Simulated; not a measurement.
# Band gap of CrPbO4 (Crocoite) from density functionals to GW, part 2 of 2

Wanted: a ladder of band gaps for CrPbO4 (Crocoite), from density functionals to G0W0.

Density functionals, hybrids and G0W0, plane waves, PAW. Known limits of the many-body steps: finite bands, screening cutoff and k mesh; no spin-orbit coupling in G0W0; no spin polarisation; screening cutoff under 40 eV in some runs.

So far. Step 5 (HSE06 on the 4×2×2 mesh): Over mesh and listed points the gap is 2.758 eV, from k = (-0.500, 0.000, 0.250) to k = (-0.500, 0.000, 0.000). The least direct gap found is 2.845 eV, at k = (-0.500, 0.000, 0.000). On the 4×2×2 mesh alone the same run gives 2.824 eV, so that mesh misses an edge of HSE06: 2.824 − 2.758 = +0.066 eV. HSE06 against LDA: 2.758 − 1.750 = +1.008 eV. The runs also differ in mesh (4×4×4 and 4×2×2), so how much of this comes from the functional alone is not known.

In doubt: masses and optical values from hybrid runs of this build are listed as unsure (step 8), which bears on the screening that GW takes from such a start.

## Step 7: G0W0@LDA, 2×2×2 mesh, 918 empty bands, screening to 110 eV

G0W0 replaces the xc potential by a self-energy built once from the orbitals of the start. Levels are corrected in the window of bands that the input names, at points of the mesh.

This step: G0W0 on LDA, plane waves, PAW.

input.yaml

```yaml
crystal:
  lattice:
    - [6.79, 0.0, 0.0]
    - [0.0, 7.43, 0.0]
    - [-5.2586571924, 0.0, 6.9533725059]
  atoms:
    - { symbol: Cr, position: [0.6827455781, 0.1648256637, 0.7987421291] }
    - { symbol: Cr, position: [0.3172544219, 0.6648256637, 0.7012578709] }
    - { symbol: Cr, position: [0.3172544219, 0.8351743363, 0.2012578709] }
    - { symbol: Cr, position: [0.6827455781, 0.3351743363, 0.2987421291] }
    - { symbol: Pb, position: [0.1871410961, 0.1341125341, 0.7842370291] }
    - { symbol: Pb, position: [0.8128589039, 0.6341125341, 0.7157629709] }
    - { symbol: Pb, position: [0.8128589039, 0.8658874659, 0.2157629709] }
    - { symbol: Pb, position: [0.1871410961, 0.3658874659, 0.2842370291] }
    - { symbol: O, position: [0.6494316439, 0.0945511798, 0.9623487129] }
    - { symbol: O, position: [0.3505683561, 0.5945511798, 0.5376512871] }
    - { symbol: O, position: [0.3505683561, 0.9054488202, 0.0376512871] }
    - { symbol: O, position: [0.6494316439, 0.4054488202, 0.4623487129] }
    - { symbol: O, position: [0.8549356126, 0.3467126587, 0.8754310506] }
    - { symbol: O, position: [0.1450643874, 0.8467126587, 0.6245689494] }
    - { symbol: O, position: [0.1450643874, 0.6532873413, 0.1245689494] }
    - { symbol: O, position: [0.8549356126, 0.1532873413, 0.3754310506] }
    - { symbol: O, position: [0.1828208078, 0.5129152685, 0.7454805302] }
    - { symbol: O, position: [0.8171791922, 1.0129152685, 0.7545194698] }
    - { symbol: O, position: [0.8171791922, 0.4870847315, 0.2545194698] }
    - { symbol: O, position: [0.1828208078, -0.0129152685, 0.2454805302] }
    - { symbol: O, position: [0.4038137271, 0.2105375638, 0.6106746281] }
    - { symbol: O, position: [0.5961862729, 0.7105375638, 0.8893253719] }
    - { symbol: O, position: [0.5961862729, 0.7894624362, 0.3893253719] }
    - { symbol: O, position: [0.4038137271, 0.2894624362, 0.1106746281] }
kpoints:
  mp_grid: { grid: [2, 2, 2] }
hamiltonian:
  xc: lda
scf:
  occupations: { method: fixed }
gw:
  n_empty_bands: 918
  ecut_chi: 110.0
  qp_bands: [v4, c4]
  qp_kpoints: band_edges
  screening: { model: contour_deformation }
```

Run with:

```sh
$ dft run input.yaml --threads 24 --pin off --max-ram 82944MiB --backend cuda --events-out ev --progress --plain --runs-dir out --devices 1 --max-vram 78GiB
```

Numbers of over 12 decimals in the logs are rounded to 6 here.

What it wrote:

```text
GPUs: using 1 of 1 available (devices: 1).
[...]
Crystal: 24 atoms, lattice volume = 350.796 Å³
Basis set: ecut = 420 eV, 6843 PW (Γ)
Bands: 128, of which v1, the nominal top of the filled ones, is band 104 counted from 1 (103 counted from 0)
Symmetry: 4 space group operations
[...]
k-points: 8
[...]
7   103      5.4068   -23.8447     2.9307   -20.8023  0.7295     5.2948     5.2951  root
     7   104      5.4068   -23.8447     2.9307   -20.8023  0.7295     5.2948     5.2951  root
     7   105      7.7146   -18.3605    -5.2939   -25.2418  0.7076     9.4050     9.3021  root ?
     7   106      7.7146   -18.3605    -5.2939   -25.2418  0.7076     9.4050     9.3021  root ?
     7   107      7.7648   -18.3111    -5.2203   -25.1081  0.7077     9.4425     9.3415  root ?
     7   108      7.7648   -18.3111    -5.2203   -25.1081  0.7077     9.4425     9.3415  root ?
[key lines of the parts left out:]
SCF converged after 12 iterations
```

It took 16 s on 1 × NVIDIA GB200 (shared by 2 runs) with 24 threads of Arm Neoverse V2, shared host; peak memory 3.5 GiB; 50 s of CPU time.

Numbers from this step:

| Property | Result |
| --- | --- |
| bands summed | 1022 |
| RPA ε∞ on this mesh (eigenvalues) | 4.630, 4.956, 6.658 |
| plane waves in the screening matrix | 921 |
| G0W0 gap over the corrected points | 3.471 eV |
| k of the valence top | -0.5, 0, -0.5 |
| k of the conduction bottom | -0.5, 0, 0 |
| starting gap on the mesh | 1.794 eV |
| Z at the valence top | 0.7324 |
| Z at the conduction bottom | 0.7186 |
| least direct G0W0 gap over the corrected points | 3.550 eV |

Over all 8 irreducible mesh points the G0W0 gap is 3.471 eV, from k = (-0.500, 0.000, -0.500) to k = (-0.500, 0.000, 0.000). The LDA gap of this run on the mesh is 1.794 eV. The two states that bound the G0W0 gap lie that far apart at the start, so the correction of the gap is 3.471 − 1.794 = +1.677 eV. The program marks 27 of the 64 corrected levels as in doubt (energies apart), neither edge state among them.

## Step 8: G0W0@HSE06, 2×2×2 mesh, 427 empty bands, screening to 66 eV

This step: G0W0 on HSE06, plane waves, PAW.

Changes to input.yaml since step 7:

```diff
@@ -33,3 +33,3 @@
 hamiltonian:
-  xc: lda
+  xc: hse06
 scf:
@@ -37,4 +37,4 @@
 gw:
-  n_empty_bands: 918
-  ecut_chi: 110.0
+  n_empty_bands: 427
+  ecut_chi: 66
   qp_bands: [v4, c4]
```

What it wrote:

```text
GPUs: using 1 of 1 available (devices: 1).
[...]
Crystal: 24 atoms, lattice volume = 350.796 Å³
Basis set: ecut = 420 eV, 6843 PW (Γ)
Bands: 128, of which v1, the nominal top of the filled ones, is band 104 counted from 1 (103 counted from 0)
Symmetry: 4 space group operations
[...]
k-points: 8
[...]
1   105      8.6924   -18.2787    -4.5896   -24.2668  0.7502    10.1263    10.0909  root
     1   106      8.6924   -18.2787    -4.5896   -24.2668  0.7502    10.1263    10.0909  root
     1   107      8.9199   -18.6211    -4.5479   -24.5908  0.7461    10.3807    10.3416  root
[...]
7   105      8.4589   -17.8577    -4.5871   -23.8047  0.7564     9.8506     9.8188  root
     7   106      8.4589   -17.8577    -4.5871   -23.8047  0.7564     9.8506     9.8188  root
     7   107      8.5101   -17.8236    -4.5292   -23.7154  0.7565     9.9047     9.8726  root
     7   108      8.5101   -17.8236    -4.5292   -23.7154  0.7565     9.9047     9.8726  root
```

Elapsed: 39 s, on 1 × NVIDIA GB200 (shared by 2 runs) with 24 threads; peak memory 3.1 GiB.

Numbers from this step:

| Quantity | Value |
| --- | --- |
| bands summed | 531 |
| RPA ε∞ on this mesh (eigenvalues) | 3.662, 3.870, 4.712 |
| plane waves in the screening matrix | 431 |
| G0W0 gap over the corrected points | 3.843 eV |
| k of the valence top | -0.5, 0, -0.5 |
| k of the conduction bottom | -0.5, 0, 0 |
| starting gap on the mesh | 2.832 eV |
| Z at the valence top | 0.7848 |
| Z at the conduction bottom | 0.7648 |
| least direct G0W0 gap over the corrected points | 3.911 eV |

Over all 8 irreducible mesh points the G0W0 gap is 3.843 eV, from k = (-0.500, 0.000, -0.500) to k = (-0.500, 0.000, 0.000). The HSE06 gap of this run on the mesh is 2.832 eV. The two states that bound the G0W0 gap lie that far apart at the start, so the correction of the gap is 3.843 − 2.832 = +1.011 eV. G0W0@HSE06 against G0W0@LDA with 531 bands (a further run, in the table below): 3.843 − 3.560 = +0.283 eV, with the same mesh, files and cutoffs, and both edges at the same k points. The program doubts an edge level of G0W0@LDA with 531 bands (2×2×2, soft_2 PAW).

## Step 9: G0W0@r2SCAN, 2×2×2 mesh, 427 empty bands, screening to 66 eV

This step: G0W0 on r2SCAN, plane waves, PAW.

Changes to input.yaml since step 8:

```diff
@@ -33,3 +33,3 @@
 hamiltonian:
-  xc: hse06
+  xc: r2scan
 scf:
```

What it wrote:

```text
GPUs: using 1 of 1 available (devices: 1).
[...]
Crystal: 24 atoms, lattice volume = 350.796 Å³
Basis set: ecut = 500 eV, 8913 PW (Γ), exchange–correlation on 200×240×256 points (64 copies of the dense FFT grid, shifted against one another)
Bands: 128, of which v1, the nominal top of the filled ones, is band 104 counted from 1 (103 counted from 0)
Symmetry: 4 space group operations
[...]
k-points: 8
[...]
7   103      5.5011   -23.7792     3.0329   -20.8583  0.7505     5.6128     5.6131  root
     7   104      5.5011   -23.7792     3.0329   -20.8583  0.7505     5.6128     5.6131  root
     7   105      8.0327   -18.4404    -4.9370   -25.0935  0.7217     9.8658     9.7489  root ?
     7   106      8.0327   -18.4404    -4.9370   -25.0935  0.7217     9.8658     9.7489  root ?
     7   107      8.0811   -18.4178    -4.8698   -25.0085  0.7216     9.9150     9.8019  root ?
     7   108      8.0811   -18.4178    -4.8698   -25.0085  0.7216     9.9150     9.8019  root ?
[key lines of the parts left out:]
SCF converged after 11 iterations
```

Elapsed: 10 s, on 1 × NVIDIA GB200 (shared by 2 runs) with 24 threads; peak memory 3.5 GiB.

This step gave:

```
bands summed                                    : 531
RPA ε∞ on this mesh (eigenvalues)               : 4.143, 4.426, 5.763
plane waves in the screening matrix             : 431
G0W0 gap over the corrected points              : 3.579 eV
k of the valence top                            : -0.5, 0, -0.5
k of the conduction bottom                      : -0.5, 0, 0
starting gap on the mesh                        : 2.036 eV
Z at the valence top                            : 0.7528
Z at the conduction bottom                      : 0.7312
least direct G0W0 gap over the corrected points : 3.656 eV
```

Over all 8 irreducible mesh points the G0W0 gap is 3.579 eV, from k = (-0.500, 0.000, -0.500) to k = (-0.500, 0.000, 0.000). The r2SCAN gap of this run on the mesh is 2.036 eV. The two states that bound the G0W0 gap lie that far apart at the start, so the correction of the gap is 3.579 − 2.036 = +1.543 eV. G0W0@r2SCAN against G0W0@HSE06 with 531 bands: 3.579 − 3.843 = −0.264 eV. The runs also differ in plane-wave cutoff (420 eV and 500 eV), so how much of this comes from the start alone is not known. The program marks 31 of the 64 corrected levels as in doubt (energies apart), neither edge state among them.

## Step 10: The ladder

Each gap is the least one over the points named; times are wall times on shared hosts, not benchmarks. A G0W0 time includes the run's own self-consistent start. Runs with listed points see these and the mesh alone, so an edge that moves elsewhere is missed. Rows marked * are further runs, not shown as steps, whose inputs differ from the G0W0 step on the same start in the columns given; solver thresholds can differ too. Rows marked ? have an edge level that the program doubts.

```
      level   mesh       files, cutoff  bands summed, screening                         points  gap (eV)              valence top       conduction bottom  least direct gap (eV)   time
        LDA  4×4×4  soft_2 PAW, 420 eV                        -                  mesh and path     1.750   (-0.500, 0.000, 0.250)  (-0.500, 0.000, 0.000)                  1.834    4 s
    LDA+SOC  4×4×4  soft_2 PAW, 420 eV                        -         mesh and listed points     1.677   (-0.500, 0.000, 0.250)  (-0.500, 0.000, 0.000)                  1.760  4.8 s
     r2SCAN  4×4×4  soft_2 PAW, 500 eV                        -         mesh and listed points     1.983   (-0.500, 0.000, 0.250)  (-0.500, 0.000, 0.000)                  2.060  3.6 s
      HSE06  4×2×2  soft_2 PAW, 420 eV                        -         mesh and listed points     2.758   (-0.500, 0.000, 0.250)  (-0.500, 0.000, 0.000)                  2.845   25 s
       PBE0  4×2×2  soft_2 PAW, 420 eV                        -         mesh and listed points     3.462   (-0.500, 0.000, 0.250)  (-0.500, 0.000, 0.000)                  3.549   25 s
  G0W0@LDA*  2×2×2  soft_2 PAW, 420 eV               255, 33 eV  all 8 irreducible mesh points     3.840  (-0.500, 0.000, -0.500)  (-0.500, 0.000, 0.000)                  3.913  4.2 s
 G0W0@LDA*?  2×2×2  soft_2 PAW, 420 eV               531, 66 eV  all 8 irreducible mesh points     3.560  (-0.500, 0.000, -0.500)  (-0.500, 0.000, 0.000)                  3.638  7.2 s
   G0W0@LDA  2×2×2  soft_2 PAW, 420 eV             1022, 110 eV  all 8 irreducible mesh points     3.471  (-0.500, 0.000, -0.500)  (-0.500, 0.000, 0.000)                  3.550   16 s
 G0W0@HSE06  2×2×2  soft_2 PAW, 420 eV               531, 66 eV  all 8 irreducible mesh points     3.843  (-0.500, 0.000, -0.500)  (-0.500, 0.000, 0.000)                  3.911   39 s
G0W0@r2SCAN  2×2×2  soft_2 PAW, 500 eV               531, 66 eV  all 8 irreducible mesh points     3.579  (-0.500, 0.000, -0.500)  (-0.500, 0.000, 0.000)                  3.656   10 s
```

Computed less measured, in eV, for the reports listed at the start; nothing is added to the computed values:

```
                                           row  computed (eV)  2.3 eV (2011)
                                      LDA, gap          1.750         −0.550
                                  LDA+SOC, gap          1.677         −0.623
                                   r2SCAN, gap          1.983         −0.317
                                    HSE06, gap          2.758         +0.458
                                     PBE0, gap          3.462         +1.162
             G0W0@LDA (1022 bands, 2×2×2), gap          3.471         +1.171
                               G0W0@HSE06, gap          3.843         +1.543
                              G0W0@r2SCAN, gap          3.579         +1.279
G0W0@LDA (1022 bands, 2×2×2), least direct gap          3.550         +1.250
                  G0W0@HSE06, least direct gap          3.911         +1.611
                 G0W0@r2SCAN, least direct gap          3.656         +1.356
```

## Step 11: Results

```
LDA, over mesh and path                                          : 1.750 eV
LDA+SOC, over mesh and listed points                             : 1.677 eV
r2SCAN, over mesh and listed points                              : 1.983 eV
HSE06, over mesh and listed points                               : 2.758 eV
PBE0, over mesh and listed points                                : 3.462 eV
G0W0@LDA (1022 bands, 2×2×2), over all 8 irreducible mesh points : 3.471 eV
G0W0@HSE06, over all 8 irreducible mesh points                   : 3.843 eV
G0W0@r2SCAN, over all 8 irreducible mesh points                  : 3.579 eV
known limits                                                     : finite bands, screening cutoff and k mesh; no spin-orbit coupling in G0W0; no spin polarisation; screening cutoff under 40 eV in some runs
```

The rows run from 1.677 eV (LDA+SOC) to 3.843 eV (G0W0@HSE06). They differ in mesh, plane-wave cutoff, bands and screening cutoff of G0W0 and the points over which the gap was sought as well as in level, so only pairs that share these are like for like. LDA+SOC against LDA: 1.677 − 1.750 = −0.073 eV, with the same mesh, set of files (read in its fully relativistic form for the spin-orbit run) and cutoff, and both edges at the same k points. The spin-orbit run sees mesh and listed points alone, so its gap is an upper bound: the coupling can move an edge off these points, and the change over the zone, its sign included where it is small, is not known. PBE0 against HSE06: 3.462 − 2.758 = +0.704 eV, with the same mesh, files and cutoff, and both edges at the same k points. G0W0@HSE06 against G0W0@LDA with 531 bands: 3.843 − 3.560 = +0.283 eV, with the same mesh, files and cutoffs, and both edges at the same k points. The program doubts an edge level of G0W0@LDA with 531 bands (2×2×2, soft_2 PAW). G0W0@LDA (1022 bands, 2×2×2) moves the gap of its own start on the mesh by 3.471 − 1.794 = +1.677 eV, between the same two levels. Over mesh and path, LDA puts the valence top at k = (-0.500, 0.000, 0.250), where no G0W0 correction was computed. The G0W0 gap over the whole zone is therefore not known from this run; at its settings it can only be equal to or under the 3.471 eV found, and no correction is carried over from another point. For the start itself the gap is 1.750 eV over mesh and path and 1.794 eV on the mesh of the G0W0 run, in runs that differ in mesh (4×4×4 and 2×2×2). G0W0@HSE06 moves the gap of its own start on the mesh by 3.843 − 2.832 = +1.011 eV, between the same two levels. Over mesh and listed points, HSE06 puts the valence top at k = (-0.500, 0.000, 0.250), where no G0W0 correction was computed. The G0W0 gap over the whole zone is therefore not known from this run; at its settings it can only be equal to or under the 3.843 eV found, and no correction is carried over from another point. For the start itself the gap is 2.758 eV over mesh and listed points and 2.832 eV on the mesh of the G0W0 run, in runs that differ in mesh (4×2×2 and 2×2×2). G0W0@r2SCAN moves the gap of its own start on the mesh by 3.579 − 2.036 = +1.543 eV, between the same two levels. Over mesh and listed points, r2SCAN puts the valence top at k = (-0.500, 0.000, 0.250), where no G0W0 correction was computed. The G0W0 gap over the whole zone is therefore not known from this run; at its settings it can only be equal to or under the 3.579 eV found, and no correction is carried over from another point. For the start itself the gap is 1.983 eV over mesh and listed points and 2.036 eV on the mesh of the G0W0 run, in runs that differ in mesh (4×4×4 and 2×2×2). What spin-orbit coupling does to the G0W0 levels was not computed, so no sum with the G0W0 gap is formed. Against experiment, G0W0@LDA (1022 bands, 2×2×2) at 3.471 eV lies +1.171 eV from 2.3 eV (2011). The differences hold parts that these runs do not separate: finite bands, cutoffs and mesh, points of the zone that were not corrected, the start of G0W0, spin-orbit coupling missing from it, static nuclei, no electron-hole attraction, and what each experiment reads as the gap. How much each gives is not known from the steps shown. For G0W0@LDA: from 255 bands and 33 eV to 1022 bands and 110 eV the gap moves by 3.471 − 3.840 = −0.369 eV (rung by rung 3.840, 3.560, 3.471 eV); bands and screening cutoff rise together, so their parts are not told apart. An edge row is in doubt in the run with 531 bands, so no limit is drawn and it is not known. The other G0W0 rows are shown at one basis each (531 bands), so their distance from the limit is not known here. For G0W0@LDA (1022 bands, 2×2×2): the program marks 27 of the 64 corrected levels as in doubt (energies apart), neither edge state among them. For G0W0@r2SCAN: the program marks 31 of the 64 corrected levels as in doubt (energies apart), neither edge state among them. The G0W0 runs are scalar-relativistic. The runs have no spin polarisation, and the cell holds Cr; whether a magnetic state lies lower is not shown here. Where d states form a band edge, one-shot GW is known to depend on its start; the orbital character of the edges was not analysed here. No pair of G0W0 runs that differ in the mesh alone is shown (2×2×2 is a supercell whose nearest images lie 14 Å apart), so the error from the mesh is not known here. G0W0@LDA runs of this series with other atomic data on the same mesh, not shown as steps, give 3.438 eV (hard PAW, 930 eV, 547 bands, screening to 66 eV; the table's row with the same empty bands and screening cutoff has 3.560 eV); where bands and cutoffs differ too, the part of the files is not isolated. The program doubts an edge level of G0W0@LDA with 547 bands (2×2×2, hard PAW). A screening cutoff under 40 eV is crude: G0W0@LDA with 255 bands at 33 eV.

[Paths, hosts, dates, memory and timing lines, banners, echoed tables and standing remarks are left out of the program output.]

[Logs are printed without paths, hosts, clocks, repeated set-up lines and the standing remarks that a program may print on its own settings, such as how far it seeks lower states.]

[Runs of the session that timed out or met a known fault of the program may be left out.]

[Cells called generated may have been cut or substituted from an entry of the Crystallography Open Database or the Materials Project.]

[Hosts, paths, dates, database ids (printed as entryN), source tags and the programs' standing remarks are cut or masked in the printed files.]

[Where an RPA ε∞ is given, it is that of the G0W0 mesh and is not shown converged in it. Names of k-points follow the symmetry that the program found, which can be lower than the space group named. Band edges on a path are those of the sampled points; other points can move an edge, and change direct to indirect where valleys lie close.]

[Hybrid gaps are those of their k-mesh and are not shown converged in it.]
